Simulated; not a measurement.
## Be3N2 (P6_3/mmc): Rh_Be, q = +2

Wanted: the geometry of Rh_Be at charge +2 in Be3N2 (P6_3/mmc), and the states that it brings. We take a cell of 120 host atoms with 1 Be taken out and 1 Rh put in.

Program: an electronic-structure code. Level of theory: plane-wave PAW DFT, PBEsol; relaxation and single points of a defect supercell at fixed charge in a uniform background. Results are calculated unless marked as measured.

### Step 1. Starting point

The cell holds 120 atoms: 71 Be, 48 N and 1 Rh. Its edges and angles: a = 9.829 Å, b = 9.829 Å, c = 9.710 Å, α = 90.0°, β = 90.0°, γ = 120.0°. It derives from Be3N2 (space group P6_3/mmc). Nearest the centre at fractional (0.500, 0.500, 0.750): Rh106 at 0.00 Å, N118 at 1.64 Å, N119 at 1.64 Å, N30 at 1.64 Å, Be94 at 2.34 Å, Be97 at 2.34 Å, Be9 at 2.34 Å, Be6 at 2.34 Å. The cell carries charge +2.

Screening for the image-charge correction: ε∞ = (4.54, 4.54, 5.47), ε0 = (11.71, 11.71, 32.82), computed on the host (DFPT, PBEsol).

The cell's shortest repeat is 9.7 Å.

The total moment is held at 1 μB.

### Step 2. Relaxation, PBEsol

Each atom starts 0.05 Å or so off its site in a random direction: a symmetric start keeps its symmetry, and would miss off-centre moves and Jahn–Teller distortions. Forces are taken at one point at (¼, ¼, ¼). The cell holds 2 electrons fewer than the neutral one, with a uniform background that keeps it neutral on the whole. The electron count is odd, so at least one spin is unpaired; this run locks the moment at 1 μB.

qp2_M1.relax/input.yaml reads:

```yaml
crystal:
  lattice:
    - [8.51188336, 4.91433815, 0.0]
    - [-8.51188336, 4.91433815, 0.0]
    - [0.0, 0.0, 9.71005664]
  atoms:
    - { symbol: Be, position: [0.0, 0.33333333, 0.07824696] }
    - { symbol: Be, position: [0.16666667, 0.16666667, 0.07824696] }
    - { symbol: Be, position: [0.33333333, 0.0, 0.07824696] }
    - { symbol: Be, position: [0.0, 0.16666667, 0.57824696] }
    - { symbol: Be, position: [0.16666667, 0.0, 0.57824696] }
    - { symbol: Be, position: [0.33333333, 0.33333333, 0.57824696] }
    - { symbol: Be, position: [0.0, 0.16666667, 0.92175304] }
    - { symbol: Be, position: [0.16666667, 0.0, 0.92175304] }
    - { symbol: Be, position: [0.33333333, 0.33333333, 0.92175304] }
    - { symbol: Be, position: [0.0, 0.33333333, 0.42175304] }
    - { symbol: Be, position: [0.16666667, 0.16666667, 0.42175304] }
    - { symbol: Be, position: [0.33333333, 0.0, 0.42175304] }
    - { symbol: Be, position: [0.0, 0.0, 0.25] }
    - { symbol: Be, position: [0.16666667, 0.33333333, 0.25] }
    - { symbol: Be, position: [0.33333333, 0.16666667, 0.25] }
    - { symbol: Be, position: [0.0, 0.0, 0.75] }
    - { symbol: Be, position: [0.16666667, 0.33333333, 0.75] }
    - { symbol: Be, position: [0.33333333, 0.16666667, 0.75] }
    - { symbol: "N", position: [0.0, 0.0, 0.0] }
    - { symbol: "N", position: [0.16666667, 0.33333333, 0.0] }
    - { symbol: "N", position: [0.33333333, 0.16666667, 0.0] }
    - { symbol: "N", position: [0.0, 0.0, 0.5] }
    - { symbol: "N", position: [0.16666667, 0.33333333, 0.5] }
    - { symbol: "N", position: [0.33333333, 0.16666667, 0.5] }
    - { symbol: "N", position: [0.0, 0.33333333, 0.25] }
    - { symbol: "N", position: [0.16666667, 0.16666667, 0.25] }
    - { symbol: "N", position: [0.33333333, 0.0, 0.25] }
    - { symbol: "N", position: [0.0, 0.16666667, 0.75] }
    - { symbol: "N", position: [0.16666667, 0.0, 0.75] }
    - { symbol: "N", position: [0.33333333, 0.33333333, 0.75] }
    - { symbol: Be, position: [0.0, 0.83333333, 0.07824696] }
    - { symbol: Be, position: [0.16666667, 0.66666667, 0.07824696] }
    - { symbol: Be, position: [0.33333333, 0.5, 0.07824696] }
    - { symbol: Be, position: [0.0, 0.66666667, 0.57824696] }
    - { symbol: Be, position: [0.16666667, 0.5, 0.57824696] }
    - { symbol: Be, position: [0.33333333, 0.83333333, 0.57824696] }
    - { symbol: Be, position: [0.0, 0.66666667, 0.92175304] }
    - { symbol: Be, position: [0.16666667, 0.5, 0.92175304] }
    - { symbol: Be, position: [0.33333333, 0.83333333, 0.92175304] }
    - { symbol: Be, position: [0.0, 0.83333333, 0.42175304] }
    - { symbol: Be, position: [0.16666667, 0.66666667, 0.42175304] }
    - { symbol: Be, position: [0.33333333, 0.5, 0.42175304] }
    - { symbol: Be, position: [0.0, 0.5, 0.25] }
    - { symbol: Be, position: [0.16666667, 0.83333333, 0.25] }
    - { symbol: Be, position: [0.33333333, 0.66666667, 0.25] }
    - { symbol: Be, position: [0.0, 0.5, 0.75] }
    - { symbol: Be, position: [0.16666667, 0.83333333, 0.75] }
    - { symbol: Be, position: [0.33333333, 0.66666667, 0.75] }
    - { symbol: "N", position: [0.0, 0.5, 0.0] }
    - { symbol: "N", position: [0.16666667, 0.83333333, 0.0] }
    - { symbol: "N", position: [0.33333333, 0.66666667, 0.0] }
    - { symbol: "N", position: [0.0, 0.5, 0.5] }
    - { symbol: "N", position: [0.16666667, 0.83333333, 0.5] }
    - { symbol: "N", position: [0.33333333, 0.66666667, 0.5] }
    - { symbol: "N", position: [0.0, 0.83333333, 0.25] }
    - { symbol: "N", position: [0.16666667, 0.66666667, 0.25] }
    - { symbol: "N", position: [0.33333333, 0.5, 0.25] }
    - { symbol: "N", position: [0.0, 0.66666667, 0.75] }
    - { symbol: "N", position: [0.16666667, 0.5, 0.75] }
    - { symbol: "N", position: [0.33333333, 0.83333333, 0.75] }
    - { symbol: Be, position: [0.5, 0.33333333, 0.07824696] }
    - { symbol: Be, position: [0.66666667, 0.16666667, 0.07824696] }
    - { symbol: Be, position: [0.83333333, 0.0, 0.07824696] }
    - { symbol: Be, position: [0.5, 0.16666667, 0.57824696] }
    - { symbol: Be, position: [0.66666667, 0.0, 0.57824696] }
    - { symbol: Be, position: [0.83333333, 0.33333333, 0.57824696] }
    - { symbol: Be, position: [0.5, 0.16666667, 0.92175304] }
    - { symbol: Be, position: [0.66666667, 0.0, 0.92175304] }
    - { symbol: Be, position: [0.83333333, 0.33333333, 0.92175304] }
    - { symbol: Be, position: [0.5, 0.33333333, 0.42175304] }
    - { symbol: Be, position: [0.66666667, 0.16666667, 0.42175304] }
    - { symbol: Be, position: [0.83333333, 0.0, 0.42175304] }
    - { symbol: Be, position: [0.5, 0.0, 0.25] }
    - { symbol: Be, position: [0.66666667, 0.33333333, 0.25] }
    - { symbol: Be, position: [0.83333333, 0.16666667, 0.25] }
    - { symbol: Be, position: [0.5, 0.0, 0.75] }
    - { symbol: Be, position: [0.66666667, 0.33333333, 0.75] }
    - { symbol: Be, position: [0.83333333, 0.16666667, 0.75] }
    - { symbol: "N", position: [0.5, 0.0, 0.0] }
    - { symbol: "N", position: [0.66666667, 0.33333333, 0.0] }
    - { symbol: "N", position: [0.83333333, 0.16666667, 0.0] }
    - { symbol: "N", position: [0.5, 0.0, 0.5] }
    - { symbol: "N", position: [0.66666667, 0.33333333, 0.5] }
    - { symbol: "N", position: [0.83333333, 0.16666667, 0.5] }
    - { symbol: "N", position: [0.5, 0.33333333, 0.25] }
    - { symbol: "N", position: [0.66666667, 0.16666667, 0.25] }
    - { symbol: "N", position: [0.83333333, 0.0, 0.25] }
    - { symbol: "N", position: [0.5, 0.16666667, 0.75] }
    - { symbol: "N", position: [0.66666667, 0.0, 0.75] }
    - { symbol: "N", position: [0.83333333, 0.33333333, 0.75] }
    - { symbol: Be, position: [0.5, 0.83333333, 0.07824696] }
    - { symbol: Be, position: [0.66666667, 0.66666667, 0.07824696] }
    - { symbol: Be, position: [0.83333333, 0.5, 0.07824696] }
    - { symbol: Be, position: [0.5, 0.66666667, 0.57824696] }
    - { symbol: Be, position: [0.66666667, 0.5, 0.57824696] }
    - { symbol: Be, position: [0.83333333, 0.83333333, 0.57824696] }
    - { symbol: Be, position: [0.5, 0.66666667, 0.92175304] }
    - { symbol: Be, position: [0.66666667, 0.5, 0.92175304] }
    - { symbol: Be, position: [0.83333333, 0.83333333, 0.92175304] }
    - { symbol: Be, position: [0.5, 0.83333333, 0.42175304] }
    - { symbol: Be, position: [0.66666667, 0.66666667, 0.42175304] }
    - { symbol: Be, position: [0.83333333, 0.5, 0.42175304] }
    - { symbol: Be, position: [0.5, 0.5, 0.25] }
    - { symbol: Be, position: [0.66666667, 0.83333333, 0.25] }
    - { symbol: Be, position: [0.83333333, 0.66666667, 0.25] }
    - { symbol: Rh, position: [0.5, 0.5, 0.75], spin: 1.0 }
    - { symbol: Be, position: [0.66666667, 0.83333333, 0.75] }
    - { symbol: Be, position: [0.83333333, 0.66666667, 0.75] }
    - { symbol: "N", position: [0.5, 0.5, 0.0] }
    - { symbol: "N", position: [0.66666667, 0.83333333, 0.0] }
    - { symbol: "N", position: [0.83333333, 0.66666667, 0.0] }
    - { symbol: "N", position: [0.5, 0.5, 0.5] }
    - { symbol: "N", position: [0.66666667, 0.83333333, 0.5] }
    - { symbol: "N", position: [0.83333333, 0.66666667, 0.5] }
    - { symbol: "N", position: [0.5, 0.83333333, 0.25] }
    - { symbol: "N", position: [0.66666667, 0.66666667, 0.25] }
    - { symbol: "N", position: [0.83333333, 0.5, 0.25] }
    - { symbol: "N", position: [0.5, 0.66666667, 0.75] }
    - { symbol: "N", position: [0.66666667, 0.5, 0.75] }
    - { symbol: "N", position: [0.83333333, 0.83333333, 0.75] }
  host:
    repeats: [2, 2, 1]
    atoms:
      - { symbol: Be, position: [0.0, 0.66666667, 0.07824696] }
      - { symbol: Be, position: [0.33333333, 0.33333333, 0.07824696] }
      # ... 28 more atoms of the perfect host
total_charge: 2
basis:
  ecutwfc: 420
  xc_grid: 2
hamiltonian:
  xc: pbesol
kpoints:
  mp_grid: { grid: [1, 1, 1], shift: [0.25, 0.25, 0.25] }
magnetization:
  spin_polarized: true
  initial_magnetization: 1
  spin_locking: { lock_magnetization: hard }
scf:
  occupations: { method: fixed }
  max_iter: 80
output:
  forces: true
  charged_corrections:
    epsilon: [4.54, 4.54, 5.47]
    static_epsilon: [11.71, 11.71, 32.82]
    defect_position: [0.5, 0.5, 0.75]
relax:
  f_tol: 0.02
  max_steps: 80
  random_displacement: { amplitude: 0.05, seed: 7000 }
checkpoint:
  write: "../qp2_M1.relax.run"
  compress: false
  write_wavefunctions: true
  write_every: 100000
```

Command:

```bash
> dft run input.yaml --threads 8 --pin off --max-ram 22609MiB --backend cpu --events-out ev --progress --plain --runs-dir out
```

Numbers of over 12 decimals in the logs are rounded to 6 here.

The program printed:

```text
[... repeated set-up lines and file paths are left out, and long positions are rounded to six places ...]
Engine: dft, aarch64-unknown-linux-gnu
Pseudopotentials: kind: paw
Pseudopotential: Be, paw, valence charge 2, recommended cutoff 420 eV (normal), Be.paw
Pseudopotential: N, paw, valence charge 5, recommended cutoff 420 eV (normal), N.paw
Pseudopotential: Rh, paw, valence charge 17, recommended cutoff 420 eV (normal), Rh.paw
Functional definition: PBEsol
  exchange = pbesol_x
  correlation = pbesol_c
Crystal: 120 atoms, lattice volume = 812.349 Å³
Basis set: ecut = 420 eV, 15933 PW (Γ), exchange–correlation on 144×144×144 points (8 copies of the dense FFT grid, shifted against one another)
Bands: 319, of which v1, the nominal top of the filled ones, is band 199 counted from 1 (198 counted from 0)
Symmetry: 1 space group operations
k-points: 1
Non-local potential: Be, projectors of the file, l = 0: 2, l = 1: 2, l = 2: 1
Non-local potential: N, projectors of the file, l = 0: 2, l = 1: 2, l = 2: 1
Non-local potential: Rh, projectors of the file, l = 0: 3, l = 1: 2, l = 2: 2, l = 3: 1
PAW form: soft (Blöchl's): semilocal exchange-correlation on the pseudo side does not see the compensation charge
PAW frozen core: Be, regenerated for the run's functional, and the local potential with it (the file was generated under x = pbe(κ = 0.804, μ = 0.219515), c = pbe(β = 0.066725))
PAW frozen core: N, regenerated for the run's functional, and the local potential with it (the file was generated under x = pbe(κ = 0.804, μ = 0.219515), c = pbe(β = 0.066725))
PAW frozen core: Rh, regenerated for the run's functional, and the local potential with it (the file was generated under x = pbe(κ = 0.804, μ = 0.219515), c = pbe(β = 0.066725))
PAW one-centre angular grid: Be, 110 points (default); XC on 64 Gauss nodes
PAW one-centre angular grid: N, 110 points (default); XC on 64 Gauss nodes
PAW one-centre angular grid: Rh, 590 points (default); XC on 64 Gauss nodes
Initial density: superposition of atomic densities (chi_scale 0.1, normalization cell, long waves kept (reshape's long-wave potential 0.22 eV rms))
Starting moments: Σ|m| = 1 μB on 1 of 120 sites
Initial wavefunctions: pseudopotential atomic-orbital guess
Functional: x = pbesol(κ = 0.804, μ = 0.123457), c = pbesol(β = 0.046)
SCF iter   1: F=—  HF=-31104.778603 eV  |F-HF|=—  |Δ(HF+E_count)|=         —  Δρ=6.42e-2 (↑6.42e-2 ↓6.34e-2)  dr2=1.45e2  dr2_m=3.66e-1  M=1.000 μB ∫|m|=1.039 μB  β_m=0.30  ethr=3.10e-3  ⟨swp⟩=4.0  Hψ=2320  notcnv=0  defer=236
preconditioner: auto → Resta (q_TF=auto, 2.421 Å⁻¹)  ε∞=3.5  [insulator: Δε(μ)=1.297 eV  Ē_g=16.371 eV  n_scr=198 (ndim 8)  ℏωp=25.7 eV  f_vac=0.000  ε∞_Penn≈3.5]
spin=Collinear: Resta preconditioning applied to the charge; magnetization (m = ρ↑ − ρ↓) channel mixes plain (no charge-response kernel on spin).
SCF iter   2: F=—  HF=-31070.874474 eV  |F-HF|=—  |Δ(HF+E_count)|=    3.39e1  Δρ=3.31e-2 (↑3.28e-2 ↓3.31e-2)  dr2=3.83e1  dr2_m=2.03e-1  M=1.000 μB ∫|m|=1.033 μB  β_m=0.44  ethr=3.10e-3  ⟨swp⟩=2.0  Hψ=1048  notcnv=0  defer=236
SCF iter   3: F=—  HF=-31060.595848 eV  |F-HF|=—  |Δ(HF+E_count)|=    1.03e1  Δρ=1.31e-2 (↑1.31e-2 ↓1.28e-2)  dr2=3.43e0  dr2_m=3.54e-2  M=1.000 μB ∫|m|=1.049 μB  β_m=0.62  ethr=3.10e-3  ⟨swp⟩=2.0  Hψ=1052  notcnv=0  defer=236
SCF iter   4: F=—  HF=-31060.251654 eV  |F-HF|=—  |Δ(HF+E_count)|=   3.44e-1  Δρ=6.29e-3 (↑5.04e-3 ↓6.29e-3)  dr2=1.27e0  dr2_m=6.30e-3  M=1.000 μB ∫|m|=1.060 μB  β_m=0.55  ethr=8.64e-4  ⟨swp⟩=3.0  Hψ=812  notcnv=0  defer=237
SCF iter   5: F=—  HF=-31060.051501 eV  |F-HF|=—  |Δ(HF+E_count)|=   2.00e-1  Δρ=1.02e-3 (↑9.88e-4 ↓1.02e-3)  dr2=2.56e-2  dr2_m=8.97e-5  M=1.000 μB ∫|m|=1.071 μB  β_m=0.73  ethr=3.19e-4  ⟨swp⟩=3.0  Hψ=1060  notcnv=0  defer=237
SCF iter   6: F=—  HF=-31060.057541 eV  |F-HF|=—  |Δ(HF+E_count)|=   6.04e-3  Δρ=4.24e-4 (↑4.24e-4 ↓4.19e-4)  dr2=5.82e-3  dr2_m=1.94e-5  M=1.000 μB ∫|m|=1.073 μB  β_m=0.72  ethr=6.44e-6  ⟨swp⟩=3.0  Hψ=812  notcnv=0  defer=237
SCF iter   7: F=—  HF=-31060.057107 eV  |F-HF|=—  |Δ(HF+E_count)|=   4.34e-4  Δρ=1.46e-4 (↑1.43e-4 ↓1.46e-4)  dr2=4.46e-4  dr2_m=2.16e-6  M=1.000 μB ∫|m|=1.074 μB  β_m=0.72  ethr=1.47e-6  ⟨swp⟩=2.0  Hψ=933  notcnv=0  defer=237
SCF iter   8: F=—  HF=-31060.057145 eV  |F-HF|=—  |Δ(HF+E_count)|=   3.78e-5  Δρ=3.24e-5 (↑3.09e-5 ↓3.24e-5)  dr2=2.90e-5  dr2_m=1.18e-7  M=1.000 μB ∫|m|=1.074 μB  β_m=0.78  ethr=1.12e-7  ⟨swp⟩=2.0  Hψ=796  notcnv=0  defer=237
SCF iter   9: F=-31060.057140 eV  HF=-31060.057147 eV  |F-HF|=7.18e-6  |Δ(HF+E_count)|=   2.14e-6  Δρ=1.69e-5 (↑1.61e-5 ↓1.69e-5)  dr2=9.36e-6  dr2_m=3.17e-8  M=1.000 μB ∫|m|=1.074 μB  ethr=2.52e-9  ⟨swp⟩=3.5  Hψ=1441  notcnv=0
SCF 1 converged in 9 iterations: F = -31060.057140 eV  dr2 = 9.36e-6
  greatest PAW one-centre occupation: 1.000 electrons in one spin orbital (limit 2), on the Rh atom at site 105 (counted from 0), in its partial waves of l = 0
relax step   1: F+E_penalty+E_count = -31060.05713989 eV  Δ(F+E_penalty+E_count) = +0.000e0 eV  max|allowed force component| = 1.138e1 eV/Å  Δτ_max = 0.0000 Å  (9 SCF iters, dr2 threshold 1.00e-5 eV, accepted)
[...]
relax step  14: F+E_penalty+E_count = -31066.87668395 eV  Δ(F+E_penalty+E_count) = -1.178e-3 eV  max|allowed force component| = 8.726e-2 eV/Å  Δτ_max = 0.0250 Å  (9 SCF iters, accepted)
relax step  15: F+E_penalty+E_count = -31066.87735873 eV  Δ(F+E_penalty+E_count) = -6.748e-4 eV  max|allowed force component| = 2.859e-2 eV/Å  Δτ_max = 0.0038 Å  (5 SCF iters, dr2 threshold 6.34e-6 eV, accepted)
relax step  16: F+E_penalty+E_count = -31066.87782716 eV  Δ(F+E_penalty+E_count) = -4.684e-4 eV  max|allowed force component| = 2.332e-2 eV/Å  Δτ_max = 0.0077 Å  (8 SCF iters, accepted)
relax step  17: F+E_penalty+E_count = -31066.86932613 eV  Δ(F+E_penalty+E_count) = +8.501e-3 eV  max|allowed force component| = 1.766e-1 eV/Å  Δτ_max = 0.0844 Å  (11 SCF iters, rejected (line search))
relax step  18: F+E_penalty+E_count = -31066.87776480 eV  Δ(F+E_penalty+E_count) = +6.236e-5 eV  max|allowed force component| = 5.389e-2 eV/Å  Δτ_max = 0.0198 Å  (10 SCF iters, rejected (line search))
[...]
relax step  19: F+E_penalty+E_count = -31066.87821621 eV  Δ(F+E_penalty+E_count) = -3.891e-4 eV  max|allowed force component| = 1.197e-2 eV/Å  Δτ_max = 0.0096 Å  (9 SCF iters, accepted)
NSCF: frozen V_eff on 1 k-points
the band table was solved once a step of the walk had ended and its energy, with any forces and stress, was formed, with the checks that follow a solve (3216 applications of the Hamiltonian). They found nothing against the state; [...]
SCF converged after 9 iterations
Stability checked in part: among states of this total moment the steps that led to this state did not find it unstable. No probe was made; neither looks for a lower state of another moment (fixed_total_moment; see scf.lower_state_search)
Magnetization: 1.0000 μB (199.0000 up, 198.0000 down)
Absolute magnetization: 1.0728 μB (∫|ρ↑−ρ↓|, with the PAW one-centre terms)
Spin contamination: 0.0013 ħ² per cell (⟨S²⟩ above its minimum at these occupations)
Per-site moments (μB) at R_I (Å): [(3.383498627257457e-5, 0.682564), (-9.291616258849733e-6, 0.679144), (1.732919410191485e-5, 0.682830), [... 117 left out ...]
Free energy (F): -31066.878216 eV
Harris-Foulkes:  -31066.878216 eV  (|F-HF|=9.60e-10)
Internal energy: -31066.878216 eV  (E = F + TS)
E sigma→0 (E₀):  -31066.878216 eV
Fermi energy:    9.253747 (↑ 9.253747, ↓ 8.152367) eV
--- Per-component energies (eV) ---
  E_band       = 441.489233
  E_kinetic    = 8502.259379
  E_local      = -13043.570536  (includes V_loc(G=0)·N_el)
  E_nonlocal   = 2872.693343
  E_hartree    = 4445.160672
  E_xc         = -4519.967968
  E_vxc        = -5469.121082  (∫ρ·V_xc dr)
  E_paw        = -13486.810760  (= ΣΔE_a)
  E_vpaw       = -1311.098804  (= ΣTr[D̂ρ^β])
  E_aug_tail   = 0.005366  (compensation charges beyond the density's cutoff)
  E_ewald      = -15838.949380
  E_core_change = 2.301668  (= ΣΔE_core)
  E_smearing   = -0.000000  (= −TS)
  E_closure    = -0.000000  (closes the sum)
  E_deformation_potential = 38.031850  (in the stress; not in F)
  Σ components = -31066.878216   (vs F -31066.878216, Δ=0.00e0)
--- Forces (eV/Å), atoms counted from 1 ---
  atom   1  Be     0.00071215     0.00057778     0.00347012
  atom   2  Be    -0.00075684    -0.00047600     0.00086763
  [... 3 atoms left out ...]
  atom   6  Be     0.00012596     0.00016117     0.00072925
  [... 2 atoms left out ...]
  atom   9  Be     0.00033237     0.00086532     0.00171766
  [... 20 atoms left out ...]
  atom  30  N     -0.00259773    -0.00070392    -0.00015797
  [... 63 atoms left out ...]
  atom  94  Be    -0.00369861     0.00035372    -0.00229477
  atom  95  Be    -0.00026879    -0.00076961    -0.00192654
  [... 1 atom left out ...]
  atom  97  Be    -0.00029856    -0.00028325     0.00037761
  atom  98  Be    -0.00370892    -0.00393267     0.00007665
  [... 7 atoms left out ...]
  atom 106  Rh    -0.01197333    -0.00131260     0.00007737
  [... 11 atoms left out ...]
  atom 118  N      0.00223648    -0.00586169    -0.00108816
  atom 119  N     -0.00686874     0.00159578    -0.00021951
  [... 1 atom left out ...]
  max |Σ_I F_I| component: 1.83e-5 eV/Å
--- Charged-cell corrections in eV (Makov–Payne, q = +2.000 e, ε = [11.710, 11.710, 32.820]) ---
  F (periodic)     = -31066.878216  (uncorrected; the corrections below are reported, never added to it)
  E_corr1          = +0.497151  (monopole, q²α_M/2ε̄L, of the cell on which ε is isotropic)
  F Makov-Payne    = -31066.381065  (F + E_corr1; no measured alignment; for a localised charge, not one spread in a band: unchecked)
  no potential alignment in this run, which stands beside a crystal: run the host's input off dft write-host-input, and read the two finished runs by dft place-levels (neither reads a slab, a wire or a sheet, whose cell leaves a vacuum)
--- Band table (eV) ---
  k-point 0 ↑: bands = ["-70.8005", "-39.0100", "-38.9457", "-38.4340", [... 311 left out ...] "19.8158", "19.8353", "19.8704", "19.9103"]
  k-point 0 ↓: bands = ["-70.4514", "-38.5711", "-38.4668", "-38.2923", [... 311 left out ...] "19.8258", "19.8425", "19.8818", "19.9158"]
--- Relaxed structure (19 steps of the walk, 14 accepted, 0 SCFs on fresh bases) ---
  F+E_penalty+E_count = -31066.87821621 eV   max|allowed force component| = 1.197e-2 eV/Å
  atoms:
    - { symbol: Be, position: [0.000127, 0.331801, 0.079573] }
    - { symbol: Be, position: [0.162655, 0.162596, 0.080368] }
    [... 3 atoms left out ...]
    - { symbol: Be, position: [0.321764, 0.322368, 0.574072] }
    [... 2 atoms left out ...]
    - { symbol: Be, position: [0.321548, 0.321936, 0.925755] }
    [... 20 atoms left out ...]
    - { symbol: N, position: [0.314337, 0.316431, 0.750069] }
    [... 63 atoms left out ...]
    - { symbol: Be, position: [0.496542, 0.681086, 0.575282] }
    - { symbol: Be, position: [0.683802, 0.497409, 0.575354] }
    [... 1 atom left out ...]
    - { symbol: Be, position: [0.497520, 0.681504, 0.924192] }
    - { symbol: Be, position: [0.683513, 0.497635, 0.924106] }
    [... 7 atoms left out ...]
    - { symbol: Rh, position: [0.511475, 0.508656, 0.749802] }
    [... 11 atoms left out ...]
    - { symbol: N, position: [0.491599, 0.692982, 0.749713] }
    - { symbol: N, position: [0.697865, 0.493670, 0.749640] }
    [... 1 atom left out ...]
```

It took 9.6 min on 8 threads of Arm Neoverse V2, shared host; peak memory 3.1 GiB; 46 min of CPU time.

(Part 1 of 2 ends here.)

[Logs are printed without paths, hosts, clocks, repeated set-up lines and the standing remarks that a program may print on its own settings, such as how far it seeks lower states.]

[Hosts, paths, dates, database ids (printed as entryN), source tags and the programs' standing remarks are cut or masked in the printed files.]

[A defect's name tells the site on which it was built; relaxed atoms can leave that site.]

[For some hosts the program warned that the k-mesh of the response run may be too coarse for force constants and the static dielectric constant; such warnings are not shown here.]
